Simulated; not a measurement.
**The vacancy V_S in MgSc2S4 (Fd-3m) at charge 0**

Wanted: the geometry of V_S at charge 0 in MgSc2S4 (Fd-3m), and the states that it brings. We take a cell of 56 host atoms with 1 S taken out.

Program: an electronic-structure code. Level of theory: plane-wave PAW DFT, PBEsol; relaxation and single points of a defect supercell. Results are calculated unless marked as measured.

## 1. The starting structure

The cell holds 55 atoms: 8 Mg, 16 Sc and 31 S. Cell: a = 10.581 Å, b = 10.581 Å, c = 10.581 Å, α = 90.0°, β = 90.0°, γ = 90.0°. It derives from MgSc2S4 (space group Fd-3m). Nearest the centre at fractional (0.383, 0.617, 0.617): Mg6 at 2.44 Å, Sc12 at 2.56 Å, Sc13 at 2.56 Å, Sc18 at 2.56 Å, S54 at 3.50 Å, S39 at 3.50 Å, S40 at 3.50 Å, S47 at 3.74 Å.

Known beforehand: the electronic dielectric constant, 6.61, and the static one, 15.67, from a response run on this crystal (DFPT, PBEsol) at that run's own cell.

The cell's shortest repeat is 10.6 Å.

## 2. Relaxing the atoms, PBEsol

Each atom starts 0.05 Å or so off its site in a random direction: a symmetric start keeps its symmetry, and would miss off-centre moves and Jahn–Teller distortions. Forces are taken at one point at (¼, ¼, ¼).

The input, q0.relax/input.yaml:

```yaml
crystal:
  lattice:
    - [10.58071308, 0.0, 0.0]
    - [0.0, 10.58071308, 0.0]
    - [0.0, 0.0, 10.58071308]
  atoms:
    - { symbol: Mg, position: [0.0, 0.0, 0.0] }
    - { symbol: Mg, position: [0.0, 0.5, 0.5] }
    - { symbol: Mg, position: [0.5, 0.0, 0.5] }
    - { symbol: Mg, position: [0.5, 0.5, 0.0] }
    - { symbol: Mg, position: [0.25, 0.25, 0.25] }
    - { symbol: Mg, position: [0.25, 0.75, 0.75] }
    - { symbol: Mg, position: [0.75, 0.25, 0.75] }
    - { symbol: Mg, position: [0.75, 0.75, 0.25] }
    - { symbol: Sc, position: [0.125, 0.125, 0.625] }
    - { symbol: Sc, position: [0.125, 0.625, 0.125] }
    - { symbol: Sc, position: [0.625, 0.125, 0.125] }
    - { symbol: Sc, position: [0.625, 0.625, 0.625] }
    - { symbol: Sc, position: [0.375, 0.375, 0.625] }
    - { symbol: Sc, position: [0.375, 0.875, 0.125] }
    - { symbol: Sc, position: [0.875, 0.375, 0.125] }
    - { symbol: Sc, position: [0.875, 0.875, 0.625] }
    - { symbol: Sc, position: [0.375, 0.125, 0.875] }
    - { symbol: Sc, position: [0.375, 0.625, 0.375] }
    - { symbol: Sc, position: [0.875, 0.125, 0.375] }
    - { symbol: Sc, position: [0.875, 0.625, 0.875] }
    - { symbol: Sc, position: [0.125, 0.375, 0.875] }
    - { symbol: Sc, position: [0.125, 0.875, 0.375] }
    - { symbol: Sc, position: [0.625, 0.375, 0.375] }
    - { symbol: Sc, position: [0.625, 0.875, 0.875] }
    - { symbol: S, position: [0.38308278, 0.11691722, 0.11691722] }
    - { symbol: S, position: [0.88308278, 0.11691722, 0.61691722] }
    - { symbol: S, position: [0.88308278, 0.61691722, 0.11691722] }
    - { symbol: S, position: [0.36691722, 0.36691722, 0.86691722] }
    - { symbol: S, position: [0.36691722, 0.86691722, 0.36691722] }
    - { symbol: S, position: [0.86691722, 0.36691722, 0.36691722] }
    - { symbol: S, position: [0.86691722, 0.86691722, 0.86691722] }
    - { symbol: S, position: [0.36691722, 0.13308278, 0.63308278] }
    - { symbol: S, position: [0.36691722, 0.63308278, 0.13308278] }
    - { symbol: S, position: [0.86691722, 0.13308278, 0.13308278] }
    - { symbol: S, position: [0.86691722, 0.63308278, 0.63308278] }
    - { symbol: S, position: [0.11691722, 0.11691722, 0.38308278] }
    - { symbol: S, position: [0.11691722, 0.61691722, 0.88308278] }
    - { symbol: S, position: [0.61691722, 0.11691722, 0.88308278] }
    - { symbol: S, position: [0.61691722, 0.61691722, 0.38308278] }
    - { symbol: S, position: [0.38308278, 0.38308278, 0.38308278] }
    - { symbol: S, position: [0.38308278, 0.88308278, 0.88308278] }
    - { symbol: S, position: [0.88308278, 0.38308278, 0.88308278] }
    - { symbol: S, position: [0.88308278, 0.88308278, 0.38308278] }
    - { symbol: S, position: [0.13308278, 0.36691722, 0.63308278] }
    - { symbol: S, position: [0.13308278, 0.86691722, 0.13308278] }
    - { symbol: S, position: [0.63308278, 0.36691722, 0.13308278] }
    - { symbol: S, position: [0.63308278, 0.86691722, 0.63308278] }
    - { symbol: S, position: [0.13308278, 0.13308278, 0.86691722] }
    - { symbol: S, position: [0.13308278, 0.63308278, 0.36691722] }
    - { symbol: S, position: [0.63308278, 0.13308278, 0.36691722] }
    - { symbol: S, position: [0.63308278, 0.63308278, 0.86691722] }
    - { symbol: S, position: [0.11691722, 0.38308278, 0.11691722] }
    - { symbol: S, position: [0.11691722, 0.88308278, 0.61691722] }
    - { symbol: S, position: [0.61691722, 0.38308278, 0.61691722] }
    - { symbol: S, position: [0.61691722, 0.88308278, 0.11691722] }
  host:
    repeats: [1, 1, 1]
    atoms:
      - { symbol: Mg, position: [0.0, 0.0, 0.0] }
      - { symbol: Mg, position: [0.0, 0.5, 0.5] }
      # ... 54 more atoms of the perfect host
basis:
  ecutwfc: 420
  xc_grid: 2
hamiltonian:
  xc: pbesol
kpoints:
  mp_grid: { grid: [1, 1, 1], shift: [0.25, 0.25, 0.25] }
scf:
  occupations: { method: fixed }
  max_iter: 60
output:
  forces: true
  charged_corrections:
    epsilon: 6.61
    static_epsilon: 15.67
    defect_position: [0.383083, 0.616917, 0.616917]
relax:
  f_tol: 0.02
  max_steps: 80
  random_displacement: { amplitude: 0.05, seed: 6360 }
checkpoint:
  write: "../q0.relax.run"
  compress: false
  write_wavefunctions: true
  write_every: 100000
```

The run is started by

```sh
$ dft run input.yaml --threads 4 --pin off --max-ram 7536MiB --backend cpu --events-out ev --progress --plain --runs-dir out
```

Numbers of over 12 decimals in the logs are rounded to 6 here.

The program printed:

```text
[... repeated set-up lines and file paths are left out, and long positions are rounded to six places ...]
Engine: dft, aarch64-unknown-linux-gnu
Pseudopotentials: kind: paw
Pseudopotential: Mg, paw, valence charge 10, recommended cutoff 420 eV (normal), Mg.paw
Pseudopotential: Sc, paw, valence charge 11, recommended cutoff 420 eV (normal), Sc.paw
Pseudopotential: S, paw, valence charge 6, recommended cutoff 420 eV (normal), S.paw
Functional definition: PBEsol
  exchange = pbesol_x
  correlation = pbesol_c
Crystal: 55 atoms, lattice volume = 1184.527 Å³
Basis set: ecut = 420 eV, 23031 PW (Γ), exchange–correlation on 144×144×144 points (8 copies of the dense FFT grid, shifted against one another)
Bands: 276, of which v1, the nominal top of the filled ones, is band 221 counted from 1 (220 counted from 0)
Symmetry: 1 space group operations
k-points: 1
Non-local potential: Mg, projectors of the file, l = 0: 3, l = 1: 2, l = 2: 1
Non-local potential: Sc, projectors of the file, l = 0: 3, l = 1: 2, l = 2: 3, l = 3: 1
Non-local potential: S, projectors of the file, l = 0: 2, l = 1: 2, l = 2: 2
PAW form: soft (Blöchl's): semilocal exchange-correlation on the pseudo side does not see the compensation charge
PAW frozen core: Mg, regenerated for the run's functional, and the local potential with it (the file was generated under x = pbe(κ = 0.804, μ = 0.219515), c = pbe(β = 0.066725))
PAW frozen core: Sc, regenerated for the run's functional, and the local potential with it (the file was generated under x = pbe(κ = 0.804, μ = 0.219515), c = pbe(β = 0.066725))
PAW frozen core: S, regenerated for the run's functional, and the local potential with it (the file was generated under x = pbe(κ = 0.804, μ = 0.219515), c = pbe(β = 0.066725))
PAW one-centre angular grid: Mg, 110 points (default); XC on 64 Gauss nodes
PAW one-centre angular grid: Sc, 590 points (default); XC on 64 Gauss nodes
PAW one-centre angular grid: S, 110 points (default); XC on 64 Gauss nodes
Initial density: superposition of atomic densities (neutral atoms: chi_scale 0, normalization atom), corrected by the library's trained network
Initial wavefunctions: pseudopotential atomic-orbital guess
Functional: x = pbesol(κ = 0.804, μ = 0.123457), c = pbesol(β = 0.046)
SCF iter   1: F=—  HF=-76607.747896 eV  |F-HF|=—  |Δ(HF+E_count)|=         —  Δρ=5.61e-3  dr2=1.40e0  ethr=1.77e-3  ⟨swp⟩=4.0  Hψ=865  notcnv=0  defer=51
preconditioner: auto → Resta (q_TF=auto, 2.315 Å⁻¹)  ε∞=6.3  [insulator: Δε(μ)=0.749 eV  Ē_g=7.442 eV  n_scr=250 (ndim 8)  ℏωp=17.1 eV  f_vac=0.021  ε∞_Penn≈6.3]
SCF iter   2: F=—  HF=-76607.488424 eV  |F-HF|=—  |Δ(HF+E_count)|=   2.59e-1  Δρ=2.81e-3  dr2=3.23e-1  ethr=3.16e-4  ⟨swp⟩=2.0  Hψ=299  notcnv=0  defer=52
SCF iter   3: F=—  HF=-76607.414352 eV  |F-HF|=—  |Δ(HF+E_count)|=   7.41e-2  Δρ=1.26e-3  dr2=4.56e-2  ethr=7.31e-5  ⟨swp⟩=3.0  Hψ=444  notcnv=0  defer=52
SCF iter   4: F=—  HF=-76607.405576 eV  |F-HF|=—  |Δ(HF+E_count)|=   8.78e-3  Δρ=4.13e-4  dr2=4.43e-3  ethr=1.03e-5  ⟨swp⟩=3.0  Hψ=469  notcnv=0  defer=52
SCF iter   5: F=—  HF=-76607.406040 eV  |F-HF|=—  |Δ(HF+E_count)|=   4.64e-4  Δρ=2.23e-4  dr2=1.56e-3  ethr=1.00e-6  ⟨swp⟩=3.0  Hψ=324  notcnv=0  defer=53
SCF iter   6: F=—  HF=-76607.405898 eV  |F-HF|=—  |Δ(HF+E_count)|=   1.41e-4  Δρ=6.77e-5  dr2=1.04e-4  ethr=3.52e-7  ⟨swp⟩=2.0  Hψ=401  notcnv=0  defer=53
SCF iter   7: F=—  HF=-76607.405932 eV  |F-HF|=—  |Δ(HF+E_count)|=   3.36e-5  Δρ=2.38e-5  dr2=1.82e-5  ethr=2.35e-8  ⟨swp⟩=3.0  Hψ=401  notcnv=0  defer=53
SCF iter   8: F=-76607.405935 eV  HF=-76607.405937 eV  |F-HF|=1.88e-6  |Δ(HF+E_count)|=   4.67e-6  Δρ=1.26e-5  dr2=3.87e-6  ethr=2.26e-9  ⟨swp⟩=5.0  Hψ=895  notcnv=0
SCF 1 converged in 8 iterations: F = -76607.405935 eV  dr2 = 3.87e-6
  greatest PAW one-centre occupation: 1.000 electrons in one spin orbital (limit 2), on the Mg atom at site 7 (counted from 0), in its partial waves of l = 0
relax step   1: F+E_penalty+E_count = -76607.40593483 eV  Δ(F+E_penalty+E_count) = +0.000e0 eV  max|allowed force component| = 5.553e-1 eV/Å  Δτ_max = 0.0000 Å  (8 SCF iters, dr2 threshold 1.00e-5 eV, accepted)
[... the SCF cycles and remarks between the steps are left out from here to the last step ...]
relax step   2: F+E_penalty+E_count = -76607.93583203 eV  Δ(F+E_penalty+E_count) = -5.299e-1 eV  max|allowed force component| = 3.795e-1 eV/Å  Δτ_max = 0.1989 Å  (7 SCF iters, dr2 threshold 1.93e-5 eV, accepted)
relax step   3: F+E_penalty+E_count = -76608.05959863 eV  Δ(F+E_penalty+E_count) = -1.238e-1 eV  max|allowed force component| = 2.601e-1 eV/Å  Δτ_max = 0.1712 Å  (6 SCF iters, dr2 threshold 9.00e-6 eV, accepted)
relax step   4: F+E_penalty+E_count = -76608.12267290 eV  Δ(F+E_penalty+E_count) = -6.307e-2 eV  max|allowed force component| = 7.393e-2 eV/Å  Δτ_max = 0.1950 Å  (5 SCF iters, dr2 threshold 3.16e-5 eV, accepted)
relax step   5: F+E_penalty+E_count = -76608.13063532 eV  Δ(F+E_penalty+E_count) = -7.962e-3 eV  max|allowed force component| = 2.697e-2 eV/Å  Δτ_max = 0.1166 Å  (7 SCF iters, dr2 threshold 4.42e-7 eV, accepted)
relax step   6: F+E_penalty+E_count = -76608.13160964 eV  Δ(F+E_penalty+E_count) = -9.743e-4 eV  max|allowed force component| = 2.012e-2 eV/Å  Δτ_max = 0.0251 Å  (7 SCF iters, accepted)
SCF iter   1: F=—  HF=-76608.131921 eV  |F-HF|=—  |Δ(HF+E_count)|=         —  Δρ=4.01e-4  dr2=1.32e-3  ethr=3.17e-6  ⟨swp⟩=5.0  Hψ=509  notcnv=0  defer=53
SCF iter   2: F=—  HF=-76608.131808 eV  |F-HF|=—  |Δ(HF+E_count)|=   1.13e-4  Δρ=2.17e-4  dr2=3.53e-4  ethr=2.98e-7  ⟨swp⟩=2.0  Hψ=296  notcnv=0  defer=52
SCF iter   3: F=—  HF=-76608.131812 eV  |F-HF|=—  |Δ(HF+E_count)|=   4.67e-6  Δρ=4.25e-5  dr2=3.24e-5  ethr=7.99e-8  ⟨swp⟩=2.0  Hψ=320  notcnv=0  defer=49
SCF iter   4: F=—  HF=-76608.131945 eV  |F-HF|=—  |Δ(HF+E_count)|=   1.33e-4  Δρ=1.41e-5  dr2=3.90e-6  ethr=7.33e-9  ⟨swp⟩=2.0  Hψ=435  notcnv=0  defer=49
SCF iter   5: F=—  HF=-76608.131945 eV  |F-HF|=—  |Δ(HF+E_count)|=   1.12e-7  Δρ=4.60e-6  dr2=4.64e-7  ethr=8.81e-10  ⟨swp⟩=2.0  Hψ=430  notcnv=0  defer=49
SCF iter   6: F=-76608.131946 eV  HF=-76608.131946 eV  |F-HF|=2.68e-8  |Δ(HF+E_count)|=   8.16e-8  Δρ=1.99e-6  dr2=8.65e-8  ethr=2.26e-11  ⟨swp⟩=4.0  Hψ=895  notcnv=0
SCF 7 converged in 6 iterations: F = -76608.131946 eV  dr2 = 8.65e-8
relax step   7: F+E_penalty+E_count = -76608.13194553 eV  Δ(F+E_penalty+E_count) = -3.359e-4 eV  max|allowed force component| = 1.534e-2 eV/Å  Δτ_max = 0.0118 Å  (6 SCF iters, accepted)
NSCF: frozen V_eff on 1 k-points
the band table was solved once a step of the walk had ended and its energy, with any forces and stress, was formed, with the checks that follow a solve (1128 applications of the Hamiltonian). They found nothing against the state; [...]
SCF converged after 6 iterations
Free energy (F): -76608.131946 eV
Harris-Foulkes:  -76608.131946 eV  (|F-HF|=2.68e-8)
Internal energy: -76608.131946 eV  (E = F + TS)
E sigma→0 (E₀):  -76608.131946 eV
Fermi energy:    6.963357 eV
--- Per-component energies (eV) ---
  E_band       = -5892.609480
  E_kinetic    = 8126.083270
  E_local      = -33573.219361  (includes V_loc(G=0)·N_el)
  E_nonlocal   = 2947.483773
  E_hartree    = 11957.269194
  E_xc         = -4896.503680
  E_vxc        = -5107.201245  (∫ρ·V_xc dr)
  E_paw        = -35257.786049  (= ΣΔE_a)
  E_vpaw       = -2200.298127  (= ΣTr[D̂ρ^β])
  E_aug_tail   = 0.000191  (compensation charges beyond the density's cutoff)
  E_ewald      = -25915.915011
  E_core_change = 4.455727  (= ΣΔE_core)
  E_smearing   = -0.000000  (= −TS)
  E_closure    = -0.000000  (closes the sum)
  Σ components = -76608.131946   (vs F -76608.131946, Δ=0.00e0)
--- Forces (eV/Å), atoms counted from 1 ---
  atom   1  Mg     0.00060336    -0.00058484    -0.00273534
  atom   2  Mg    -0.00009296     0.00095382     0.00213569
  [... 3 atoms left out ...]
  atom   6  Mg    -0.00156307     0.00059961     0.00296556
  [... 5 atoms left out ...]
  atom  12  Sc     0.01533656    -0.00066426     0.00180790
  atom  13  Sc    -0.00051971    -0.01067421     0.00757754
  [... 4 atoms left out ...]
  atom  18  Sc    -0.00352536     0.00681058     0.00025930
  [... 9 atoms left out ...]
  atom  28  S      0.00261095     0.00453223    -0.00510957
  [... 10 atoms left out ...]
  atom  39  S      0.00208416    -0.00256854    -0.00163669
  atom  40  S      0.00265879    -0.00340301    -0.00270789
  [... 3 atoms left out ...]
  atom  44  S      0.00605314     0.00794526    -0.00176064
  [... 4 atoms left out ...]
  atom  49  S      0.00711533    -0.00194489     0.00130054
  [... 4 atoms left out ...]
  atom  54  S      0.00273869    -0.00207067    -0.00147660
  [... 1 atom left out ...]
  max |Σ_I F_I| component: 2.58e-5 eV/Å
--- Band table (eV) ---
  k-point 0: bands = ["-68.7231", "-68.6835", "-68.6719", "-68.6711", [... 268 left out ...] "9.8512", "9.8641", "9.8962", "9.9159"]
--- Relaxed structure (7 steps of the walk, 7 accepted, 0 SCFs on fresh bases) ---
  F+E_penalty+E_count = -76608.13194553 eV   max|allowed force component| = 1.534e-2 eV/Å
  atoms:
    - { symbol: Mg, position: [-0.001498, -0.000180, 0.000356] }
    - { symbol: Mg, position: [7.283793713075958e-5, 0.499165, 0.499649] }
    [... 3 atoms left out ...]
    - { symbol: Mg, position: [0.282496, 0.715833, 0.716339] }
    [... 5 atoms left out ...]
    - { symbol: Sc, position: [0.626900, 0.628782, 0.629127] }
    - { symbol: Sc, position: [0.369647, 0.370427, 0.628128] }
    [... 4 atoms left out ...]
    - { symbol: Sc, position: [0.369862, 0.627664, 0.370465] }
    [... 9 atoms left out ...]
    - { symbol: S, position: [0.364303, 0.366656, 0.867756] }
    [... 10 atoms left out ...]
    - { symbol: S, position: [0.609979, 0.620416, 0.388771] }
    - { symbol: S, position: [0.378164, 0.387965, 0.388382] }
    [... 3 atoms left out ...]
    - { symbol: S, position: [0.131000, 0.365498, 0.633923] }
    [... 4 atoms left out ...]
    - { symbol: S, position: [0.131168, 0.633361, 0.366084] }
    [... 4 atoms left out ...]
    - { symbol: S, position: [0.609849, 0.388410, 0.620937] }
    [... 1 atom left out ...]
```

The job ended after 76 s (4 threads of Arm Neoverse V2, shared host; peak memory 2 GiB; 4.9 min of CPU time).

Relaxation path:

```tsv
step	energy less that of the first step (eV)	largest force component (eV/Å)
1	0.0000	0.5553
2	-0.5299	0.3795
3	-0.6537	0.2601
4	-0.7167	0.0739
5	-0.7247	0.0270
6	-0.7257	0.0201
7	-0.7260	0.0153
```

The atoms that moved most (Å, from the sites as typed, ahead of the random displacement, the mean shift of all atoms taken out):

```tsv
atom	dx	dy	dz	length
Mg6	0.357	-0.359	-0.359	0.621
S54	-0.061	0.059	0.040	0.094
S39	-0.060	0.040	0.058	0.092
S40	-0.039	0.054	0.053	0.085
S53	0.058	-0.059	0.015	0.084
S37	0.056	0.014	-0.058	0.082
S41	-0.017	-0.049	-0.050	0.072
Sc18	-0.041	0.031	-0.051	0.072
```

The largest force component ends at 0.0153 eV/Å, within the tolerance of 0.02 eV/Å. The energy fell by 0.73 eV, counted from the randomly displaced start.

Neighbours of the ideal centre at the end:

```tsv
atom	distance (Å)
Mg6	1.826
Sc12	2.586
Sc18	2.614
Sc13	2.615
S39	3.405
S54	3.407
S40	3.423
S47	3.747
S29	3.747
S51	3.749
S28	3.754
S49	3.765
S44	3.771
```

(Part 1 of 2 ends here.)

[Logs are printed without paths, hosts, clocks, repeated set-up lines and the standing remarks that a program may print on its own settings, such as how far it seeks lower states.]

[Hosts, paths, dates, database ids (printed as entryN), source tags and the programs' standing remarks are cut or masked in the printed files.]

[A defect's name tells the site on which it was built; relaxed atoms can leave that site.]

[For some hosts the program warned that the k-mesh of the response run may be too coarse for force constants and the static dielectric constant; such warnings are not shown here.]
